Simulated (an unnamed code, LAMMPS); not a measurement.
**What do other settings change for ionic liquid EMIM+ Br- at 450 K (160 atoms)?**

Density of this cell: 1.41 g/cm³. The cell holds 160 atoms: 48 C, 16 N, 88 H and 8 Br. Cell: a = 12.179 Å, b = 12.179 Å, c = 12.179 Å, α = 90.0°, β = 90.0°, γ = 90.0°. 8 EMIM+, 8 Br- placed at random, at 1.41 g/cm³; overlaps pushed apart, then 10 ps at 700 K with Joung-Cheatham ions (J. Phys. Chem. B 112, 9020 (2008)); MMFF94 bonds, angles, torsions, charges and radii (Halgren, J. Comput. Chem. 17, 490 (1996)) in harmonic and 12-6 forms; charges of ions scaled by 0.8. Snapshot after 30 ps at 450 K and fixed volume.

Geometry: as in the input.

Reference run: Kohn-Sham DFT, PBE+D3(BJ), PAW (set soft_2), plane waves (unnamed code), cutoff 420 eV, Γ point, gaussian smearing of 0.025 eV.

* r.m.s. force component: 1.055 eV/Å
* pressure: 2.727 GPa
* gap (highest filled to lowest empty level): 2.478 eV
* SCF cycles: 10
* time: 9.8 s on 8 threads of Intel Xeon Platinum 8488C (Sapphire Rapids), shared host

**Question.** The same geometry is run again with each of these changes. How far do the results move, and how long does each run take?
- support functions low
- support functions high
- k-mesh 2×2×2
- own harder PAW set (870 eV)
- charge -1 (spin polarised)
- functional HSE06+D3(BJ)
- functional revPBE+D3(BJ)
- accuracy high

Differences are against the plane-wave reference (Kohn-Sham DFT, PBE+D3(BJ), PAW (set soft_2), plane waves), whose r.m.s. force component is 1.06 eV/Å. Energies are set beside the reference only for runs with its functional, potentials and electron count. Times are for 8 threads of Intel Xeon Platinum 8488C (Sapphire Rapids), shared host. The reference's time includes grids, which some other runs skip.

```
                        run  Δ force, r.m.s. (meV/Å)  share of r.m.s. force (%)  Δ energy (meV/atom)  Δ pressure (GPa)  Δ gap (eV)  cycles     time  host memory (GiB)
                  reference                        -                          -                    -                 -           -      10    9.8 s                2.4
      support functions low                     5.37                      0.509                -3.32           -0.0224      0.0014      11     40 s                2.6
     support functions high                     5.03                      0.477                -3.32             -0.03     -5.0e-4      17    100 s                5.0
               k-mesh 2×2×2                     2.06                      0.195               0.0681           -6.0e-4     -0.0088      10     86 s                 12
own harder PAW set (870 eV)                     9.33                      0.884                    -            0.0032     -2.0e-4      12     30 s                6.3
 charge -1 (spin polarised)                      122                       11.6                    -                 -           -      34     32 s                3.9
    functional HSE06+D3(BJ)                      196                       18.6                    -             -2.12        1.30      19  1.9 min                5.3
   functional revPBE+D3(BJ)                      104                       9.82                    -             0.455      -0.003      10     10 s                2.4
              accuracy high                    0.008                     7.0e-4                    0                 0           0      12     10 s                2.4
```

Among the changes of functional, dispersion, potentials or spin set against this reference, functional HSE06+D3(BJ) moves the forces most, by 196 meV/Å r.m.s. (19 %). Among numerical settings the force difference runs from 0.008 meV/Å (accuracy high) to 5.4 meV/Å (support functions low). At 160 atoms the fastest of the runs at a preset level, support functions low, takes roughly 4.1 times the time of plane waves (whose run also made extra analyses, so the like-for-like ratio is larger), in 11 SCF cycles against 10. Differences between support functions and plane waves include what basis error the plane-wave run still has. The gap changes by +1.30 eV with HSE06 (besides, the parameters of the dispersion term change with the functional). 

[Logs are printed without paths, hosts, clocks, repeated set-up lines and the standing remarks that a program may print on its own settings, such as how far it seeks lower states.]

[Hosts, paths, dates, database ids (printed as entryN), source tags and the programs' standing remarks are cut or masked in the printed files.]

[The MMFF94 radii named for the starting cell were scaled by 0.96; in molecules described by MMFF94, hydrogen bound to N, O or S took a small fixed 12-6 site in their place.]
